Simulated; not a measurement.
## Bilayer T-TaS2: surface electronic structure

Wanted: the bands by layer, the work function or ionisation potential, and valence spectra of bilayer T-TaS2. The plain 1×1 cell leaves out the charge-density wave that the real sheet forms. Spin–orbit coupling is left out of the bands unless a step names it.

Main program and level: unnamed code; DFT, LDA, plane-wave PAW, default files, scalar-relativistic.

Most raw output is cut from this account.

## 1. Starting point

Symmetry: R-3m, No. 166, trigonal system. The conventional cell has a = 3.382 Å, b = 3.382 Å, c = 37.907 Å, α = 90.00°, β = 90.00°, γ = 120.00°. Nearest to Ta lie 6 S at 2.47 Å. Nearest to S lie 3 Ta at 2.47 Å. Nearest to S lie 3 Ta at 2.47 Å. Farther neighbours and most contacts between anions are not listed.

## 2. The crystal that the slab is cut from

The crystal itself, as given and without relaxation, is the reference for what the surface changes.

input.yaml

```yaml
crystal:
  lattice:
    - [1.6909062344, 0.9762451696, 12.635829698]
    - [-1.6909062344, 0.9762451696, 12.635829698]
    - [0.0, -1.9524903392, 12.635829698]
  atoms:
    - { symbol: Ta, position: [0.91709681, 0.91709681, 0.91709681] }
    - { symbol: Ta, position: [0.08290319, 0.08290319, 0.08290319] }
    - { symbol: S, position: [0.62371844, 0.62371844, 0.62371844] }
    - { symbol: S, position: [0.37628156, 0.37628156, 0.37628156] }
    - { symbol: S, position: [0.78955356, 0.78955356, 0.78955356] }
    - { symbol: S, position: [0.21044644, 0.21044644, 0.21044644] }
kpoints:
  mp_grid: { grid: [14, 14, 14] }
scf:
  occupations: { method: fermi_dirac, width: 0.05 }
  n_extra_bands: 12
hamiltonian:
  xc: lda
  pseudopotentials: { kind: paw }
output:
  forces: true
  stress: true
  efg: { contact_densities: true }
  dos:
    projected: true
    de: 0.05
    e_range: [-30, 12]
    nscf_kmesh: { grid: [18, 18, 18] }
```

On the command line:

```bash
> dft run input.yaml --threads 2 --pin off --max-ram 4096MiB --backend cpu --events-out ev --progress --plain --runs-dir out
```

It took 84 s on 2 threads of Intel Xeon Platinum 8259CL at 2.50GHz (Skylake/Cascade Lake), shared host; peak memory 1.4 GiB; 2.7 min of CPU time.

This step gave:

```yaml
free_energy: -22849.7692 eV
energy_at_zero_smearing: -22849.7547 eV
smearing_term_ts: 0.02892 eV
fermi_energy: 8.993 eV
symmetry_operations: 12
pressure: -5.279 GPa
zero_of_energy: Fermi level
share_of_occupied_states_in_no_projected_shell: 0.011 of the occupied states in the window
dos_at_the_fermi_level: 3.249 states/eV/cell
```

This run's widths, added to any smearing of the DOS itself: Gaussian 0.2 eV, Lorentzian 0.05 eV plus 0.08 an eV of depth. Intensity against binding energy, zero at the Fermi level; values in % of the maximum within 13 eV:

```csv
binding energy (eV),40.8 eV,1486.7 eV,8047.8 eV
-1.0,0.965,1.07,1.04
-0.5,1.68,1.73,1.71
0.0,32.9,28.5,30.4
0.5,42.4,37.3,39.5
1.0,20.0,18.8,18.4
1.5,13.7,15.7,11.7
2.0,29.3,35.0,24.6
2.5,36.0,43.6,31.7
3.0,37.3,43.0,34.3
3.5,66.7,69.1,62.2
4.0,88.2,88.8,81.6
4.5,52.3,54.1,49.4
5.0,53.7,57.8,52.0
5.5,39.8,43.3,41.9
6.0,28.6,31.4,32.1
6.5,16.5,18.1,19.0
7.0,6.17,7.05,7.42
7.5,3.07,3.83,4.12
8.0,2.10,2.91,3.25
8.5,1.69,2.63,3.06
9.0,1.53,2.68,3.24
9.5,1.54,3.01,3.75
10.0,1.71,3.68,4.70
10.5,2.12,4.92,6.39
11.0,2.96,7.29,9.57
11.5,4.82,12.4,16.3
12.0,9.56,25.2,33.4
12.5,21.1,55.6,73.5
13.0,29.4,74.8,99.3
13.5,19.3,50.7,68.9
14.0,10.0,28.6,40.4
14.5,5.56,16.6,24.1
15.0,3.18,9.27,13.3
15.5,1.99,5.56,7.85
16.0,1.38,3.72,5.18
```

The spectra weight each projected shell by its atomic cross section (Dirac–Hartree–Slater) and angular factor, for unpolarised light with the analyser at 54.7° from the beam. Broadening, on top of any smearing of the DOS itself: a Gaussian of 0.2 eV and a Lorentzian of 0.05 eV plus 0.08 times the binding energy (full widths), Fermi edge at 20 K. The files freeze Ta 4f, so the spectra stop above those lines. Curves are cut 10 eV under the photon energy, above any shell that the free atom's threshold puts out of reach, or at the lower edge of the window: 16.2 eV at 40.8 eV, 16.2 eV at 1486.7 eV and 16.2 eV at 8047.8 eV. Dipole terms alone, which is rough above 3 keV; no background, satellites or final-state effects.

Share of each shell in the spectrum's area (%), by photon energy:

```csv
shell,40.8 eV,1486.7 eV,8047.8 eV
Ta 6s,0.1,1.3,5.4
Ta 5d,73.4,44.7,47.2
S 3s,10.0,32.5,40.8
S 3p,16.3,21.2,5.8
```

Cross sections used, in Mb an electron:

```csv
shell,40.8 eV,1486.7 eV,8047.8 eV
Ta 6s,0.013,2.3e-4,1.1e-5
Ta 5d,1.4,0.0012,1.6e-5
S 3s,0.21,9.8e-4,1.5e-5
S 3p,0.14,2.5e-4,8.4e-7
```

At this lattice the functional leaves a pressure of -5.3 GPa, which narrows the bands against the functional's own equilibrium. At the Fermi level the DOS is 3.25 states/eV a cell, and on the broadened curves Ta 5d holds 69 % of the total there.

## 3. Relaxing the atoms

System of this step: TaS2. The cell holds 6 atoms: 4 S and 2 Ta. Cell: a = 3.382 Å, b = 3.382 Å, c = 24.380 Å, α = 90.0°, β = 90.0°, γ = 120.0°. It derives from TaS2. How the cell was made: sheets cut from a layered crystal; 2 sheets. Regions: L1, 1 atom (1 S); L2, 1 atom (1 Ta); L3, 1 atom (1 S); rest, 3 atoms (2 S and 1 Ta). Vacuum lies along c.

The cut or typed positions aren't at rest, and spectra shift with geometry, so the relaxation comes first. A dispersion term is on, which sets the spacing of the sheets. Its parameters are those fitted for PBE, a rough choice beside LDA, which binds strongly by itself.

input.yaml

```yaml
crystal:
  lattice:
    - [3.381812469, 0.0, 0.0]
    - [-1.690906234, 2.928735509, 0.0]
    - [0.0, 0.0, 24.3797108301]
  atoms:
    - { symbol: S, position: [0.333333333, 0.666666667, 0.692367147] }
    - { symbol: Ta, position: [0.666666667, 0.333333333, 0.630242032] }
    - { symbol: S, position: [0.0, 0.0, 0.56807223] }
    - { symbol: S, position: [0.666666667, 0.333333333, 0.43192777] }
    - { symbol: Ta, position: [0.0, 0.0, 0.369757968] }
    - { symbol: S, position: [0.333333333, 0.666666667, 0.307632853] }
kpoints:
  mp_grid: { grid: [12, 12, 1] }
scf:
  occupations: { method: fermi_dirac, width: 0.05 }
  n_extra_bands: 8
hamiltonian:
  xc: lda
  pseudopotentials: { kind: paw }
  dispersion: d3bj
output:
  forces: true
  write_potential: true
  volumetric_format: []
relax:
  f_tol: 0.03
  max_steps: 45
  cell: { fix: [c, alpha, beta] }
```

The job ended after 26 s (2 threads; peak memory 0.59 GiB).

Relaxation path:

```csv
step,energy less that of the first step (eV),largest force component (eV/Å),pressure (GPa),volume (Å³)
1,0.0000,0.4594,-3.84,241.47
2,-0.2885,0.1656,0.47,218.28
3,-0.3825,0.0928,-0.19,222.65
4,-0.3734,0.3922,0.92,224.36
5,-0.3880,0.0229,-0.06,223.70
6*,-0.3870,0.0229,-0.06,223.70
```

Relaxation steps marked * repeat the geometry before them on a plane-wave basis chosen anew for their cell, so energy and pressure can jump there. Relaxation step 4 was tried and not accepted.

The run keeps the 12 symmetry operations that it works with, so distortions that break them were not tested.

```csv
cell as run,before,after,change
a (Å),3.382,3.255,-3.7 %
b (Å),3.382,3.255,-3.7 %
```

The atoms that moved most (Å, along periodic axes as changes of fractional coordinates times the final cell, across vacuum about the mean position):

```csv
atom,dx,dy,dz,length
S4,0.000,0.000,0.347,0.347
S3,0.000,0.000,-0.347,0.347
Ta5,0.000,0.000,0.322,0.322
Ta2,0.000,0.000,-0.322,0.322
S1,0.000,0.000,-0.290,0.290
S6,0.000,0.000,0.290,0.290
```

The relaxed structure:

```xyz
6
Lattice="3.2550 0.0000 0.0000 -1.6275 2.8190 0.0000 0.0000 0.0000 24.3797" Properties=species:S:1:pos:R:3
S     0.0000    1.8793   16.5894
Ta    1.6275    0.9397   15.0430
S     0.0000    0.0000   13.5029
S     1.6275    0.9397   10.8768
Ta    0.0000    0.0000    9.3367
S     0.0000    1.8793    7.7903
```

Numbers from this step:

| Property | Result |
| --- | --- |
| free energy | -22851.9942 eV |
| energy at zero smearing | -22851.9833 eV |
| smearing term TS | 0.02181 eV |
| Fermi energy | 2.607 eV |
| pressure | -0.05927 GPa |
| work function, upper face | 5.362 eV |
| work function, lower face | 5.362 eV |

The relaxation ends with a largest force component of 0.023 eV/Å.

## 4. Bands by layer

The main run: bands along the zone's path, each state's share in the top and middle regions, the DOS and the planar potential.

input.yaml

```yaml
crystal:
  lattice:
    - [3.2550490405, -3.0e-10, 0.0]
    - [-1.62752452, 2.8189551597, 0.0]
    - [0.0, 0.0, 24.3797108301]
  atoms:
    - { symbol: S, position: [0.3333333333, 0.6666666667, 0.6804592873] }
    - { symbol: Ta, position: [0.6666666667, 0.3333333333, 0.6170298502] }
    - { symbol: S, position: [0.0, 0.0, 0.5538581543] }
    - { symbol: S, position: [0.6666666667, 0.3333333333, 0.4461418457] }
    - { symbol: Ta, position: [0.0, 0.0, 0.3829701498] }
    - { symbol: S, position: [0.3333333333, 0.6666666667, 0.3195407127] }
kpoints:
  mp_grid: { grid: [12, 12, 1] }
scf:
  occupations: { method: fermi_dirac, width: 0.05 }
  n_extra_bands: 8
hamiltonian:
  xc: lda
  pseudopotentials: { kind: paw }
output:
  forces: true
  write_potential: true
  volumetric_format: []
  efg: { contact_densities: true }
  dos:
    projected: true
    de: 0.05
    e_range: [-30, 12]
    method: { smearing: { sigma: 0.15, scheme: gaussian } }
  eigenstates:
    kpoints:
      - [0.33333333, 0.33333333, 0.0]
      - [0.31666667, 0.31666667, 0.0]
      - [0.3, 0.3, 0.0]
      - [0.28333333, 0.28333333, 0.0]
      - [0.26666667, 0.26666667, 0.0]
      - [0.25, 0.25, 0.0]
      # [... 40 more points ...]
      - [0.36666667, 0.26666667, 0.0]
      - [0.35, 0.3, 0.0]
    e_range: [-8.0, 4.0]
    unfold:
      supercell_matrix: [[1, 0, 0], [0, 1, 0], [0, 0, 1]]
      layers:
        axis: 3
        edges: [0.143562, 0.400843, 0.453395, 0.546605, 0.599157, 0.856438]
```

It took 15 s on 2 threads; peak memory 0.63 GiB; 28 s of CPU time.

Numbers from this step:

```
free energy                                    : -22849.7484 eV
energy at zero smearing                        : -22849.7375 eV
share of occupied states in no projected shell : 0.0115 of the occupied states in the window
DOS at the Fermi level                         : 2.694 states/eV/cell
```

A(k,E), total over k along the path and E. Zero: Fermi level.

Ten even steps from '_' (0.05 eV⁻¹) to '@' (6.48 eV⁻¹), each cell a mean:
```
__..--====--::::::::..______..::::..______..--====--::..____
__..--::--==--__________________________::++++========::____
..--________::::..__________________::++**--______::--**==..
##--__________::--..__________..--++++--..____________..++%%
++**++--::::....::--::______::++++--..__________________::++
__::==**++------==++**==--==**==..____________________..::..
______..::==========++%%@@@@==::..__________________..::____
____________..........--##==::::--::..____________::::______
____________________::**++**--....::--::::......::::________
________________..--**::__..++==::....::----====::__________
__________..--====++==::::::====++**++==========::__________
______..::--::::====..______..==----====::......--::..______
------::::..--++++::::..__..::::--....::--========++--::::--
++========****==::--::--==--::--++++----::::......::++++++++
++++++****==..----::==**####==::::==::--++++++++++++++++++++
----==++--::==--::----..__..::--::::==::::::----------==----
::====::::++++----::__________..::----==--::------------==::
%%**====++++----::..__________..::--==--::::::::------==++%%
========--::::::....::......::......::----..__________..====
____..__________::..__________..::..____::--..____..::--..__
____________________..::::::....__________..--------::______
______________________________________________..____________
```
Columns: k along the path (Å⁻¹) from 0 to 3.04; rows upwards: E (eV) from -7.7 to 3.7.

A(k,E), top over k along the path and E. Zero: Fermi level.

Ten even steps from '_' (0.02 eV⁻¹) to '@' (2.16 eV⁻¹), each cell a mean:
```
__..--++++--::::::::..________::::..______..========::..____
__..==::--++--__________________________--****++++++++::____
..--________::--..__________________::****--..__..::==**==..
%%--__________::--..____________--++**--..____________::++%%
++**++--::::....::--::______::==++--..__________________::++
__::==**++------==++**==::--**==..____________________..::..
______..::======--====%%@@%%==::..__________________..::____
____________..........--**--::::--::..____________::::______
____________________..++==++--....::--::::......::::________
________________..::++::__..====::....::--------::__________
__________..::----==--::..::----==++==------====::__________
______..::::....--==..______..--::::----::......--::..______
..::::::::..--====::::..__..::::::____..::--------++--::::..
++==------++++--::::::--==--::--++==--::::........::======++
++++**##**--..::::::==******==::..--::--==++========++++++++
::::====--::--::::::--..__..::::::::==::::::----------==--::
..--::..::++++----::__________..::----==--::------::::::--..
##++====++==------..__________..::----::......::::::----==##
::------::..........::::::::::::......::::..__________..::::
________________....__________......____..::______..::::..__
____________________..........____________..::::::::..______
____________________________________________________________
```
Columns: k along the path (Å⁻¹) from 0 to 3.04; rows upwards: E (eV) from -7.7 to 3.7.

A(k,E), middle over k along the path and E. Zero: Fermi level.

Values in eV⁻¹, 12 rows by 16 columns, each cell a mean:
```
0.04 0.17 0.22 0.22 0.15 0.09 0.01 0.04 0.16 0.09 0.03 0.09 0.09 0.13 0.15 0.03
0.13 0.04 0.04 0.09 0.10 0.03 0.01 0.02 0.05 0.15 0.20 0.07 0.01 0.04 0.17 0.16
0.33 0.28 0.16 0.13 0.20 0.23 0.14 0.20 0.29 0.18 0.04 0.01 0.01 0.01 0.04 0.27
0.04 0.12 0.24 0.25 0.24 0.29 0.34 0.30 0.16 0.04 0.02 0.01 0.01 0.04 0.17 0.06
0.01 0.02 0.03 0.04 0.05 0.15 0.47 0.31 0.12 0.17 0.15 0.11 0.10 0.19 0.05 0.01
0.02 0.03 0.08 0.26 0.34 0.42 0.18 0.32 0.39 0.36 0.27 0.34 0.36 0.09 0.03 0.02
0.21 0.24 0.33 0.26 0.35 0.23 0.10 0.15 0.31 0.28 0.45 0.40 0.45 0.48 0.26 0.21
0.49 0.49 0.40 0.33 0.22 0.15 0.30 0.21 0.19 0.24 0.23 0.33 0.24 0.39 0.53 0.47
0.47 0.54 0.40 0.30 0.19 0.15 0.06 0.11 0.16 0.25 0.23 0.25 0.29 0.29 0.48 0.49
0.51 0.30 0.41 0.31 0.16 0.08 0.04 0.05 0.13 0.21 0.35 0.34 0.40 0.39 0.33 0.50
0.21 0.27 0.18 0.23 0.28 0.20 0.15 0.17 0.25 0.28 0.25 0.19 0.07 0.10 0.22 0.21
0.02 0.02 0.02 0.02 0.03 0.14 0.21 0.19 0.06 0.02 0.02 0.09 0.18 0.16 0.05 0.02
```
Columns: k along the path (Å⁻¹) from 0 to 3.04; rows upwards: E (eV) from -7.7 to 3.7.

Peaks of A(k,E) at the labelled points: for each region the eleven nearest the zero at most, each over 6 % of that point's highest, and the highest may be left out; weight and spread sum the levels within three half widths or 0.3 eV, so near peaks share levels. Peaks of the spectral function, the first 40 of 72 rows:

```csv
point,weight on,E (eV),A (1/eV),weight near the peak,rms spread of levels (eV)
K,total,-5.66,7.27,6,0.182
K,total,-5.36,6.808,6,0.182
K,total,-4.08,4.779,2,0
K,total,-3.54,4.939,2,0.005
K,total,-3.04,4.702,2,0
K,total,1.38,3.351,3,0.16
K,total,1.84,7.371,5,0.121
K,top,-5.38,2.394,1.545,0.147
K,top,-4.08,1.261,0.499,0
K,top,-3.54,2.164,0.949,0.005
K,top,-3.04,0.978,0.369,0
K,top,1.84,2.695,1.829,0.12
K,middle,-5.68,1.254,0.747,0.182
K,middle,-5.26,0.493,0.506,0.192
K,middle,-4.08,1.368,0.629,0
K,middle,-3.02,1.141,0.523,0
K,middle,1.34,0.553,0.366,0.164
K,middle,1.68,0.448,0.503,0.259
Γ,total,-7.02,2.203,1,0
Γ,total,-6.06,2.223,1,0
Γ,total,-3.66,8.786,5,0.132
Γ,total,-1.9,2.35,1,0
Γ,total,-0.36,7.583,4,0.073
Γ,total,0.26,9.969,5,0.072
Γ,total,0.82,2.956,1,0
Γ,top,-7.02,0.598,0.269,0
Γ,top,-6.06,0.819,0.372,0
Γ,top,-3.66,2.808,1.579,0.128
Γ,top,-1.9,0.699,0.297,0
Γ,top,-0.34,2.014,1.363,0.211
Γ,top,0.26,3.39,1.723,0.071
Γ,top,0.8,0.789,0.24,0
Γ,middle,-7.02,0.579,0.269,0
Γ,middle,-6.06,0.294,0.13,0
Γ,middle,-3.64,0.477,0.396,0.164
Γ,middle,-3.34,0.524,0.396,0.164
Γ,middle,-1.9,0.419,0.186,0
Γ,middle,-0.4,1.041,0.581,0.073
Γ,middle,0.1,0.396,0.42,0.237
Γ,middle,0.82,0.572,0.251,0
```

(Part 1 of 3 ends here.)

[Logs are printed without paths, hosts, clocks, repeated set-up lines and the standing remarks that a program may print on its own settings, such as how far it seeks lower states.]

[Hosts, paths, dates, database ids (printed as entryN), source tags and the programs' standing remarks are cut or masked in the printed files.]

[Maps of the electrostatic potential energy from the program leave out the sawtooth potential of an applied field or a dipole correction, so their vacuum need not be flat; work functions include it.]
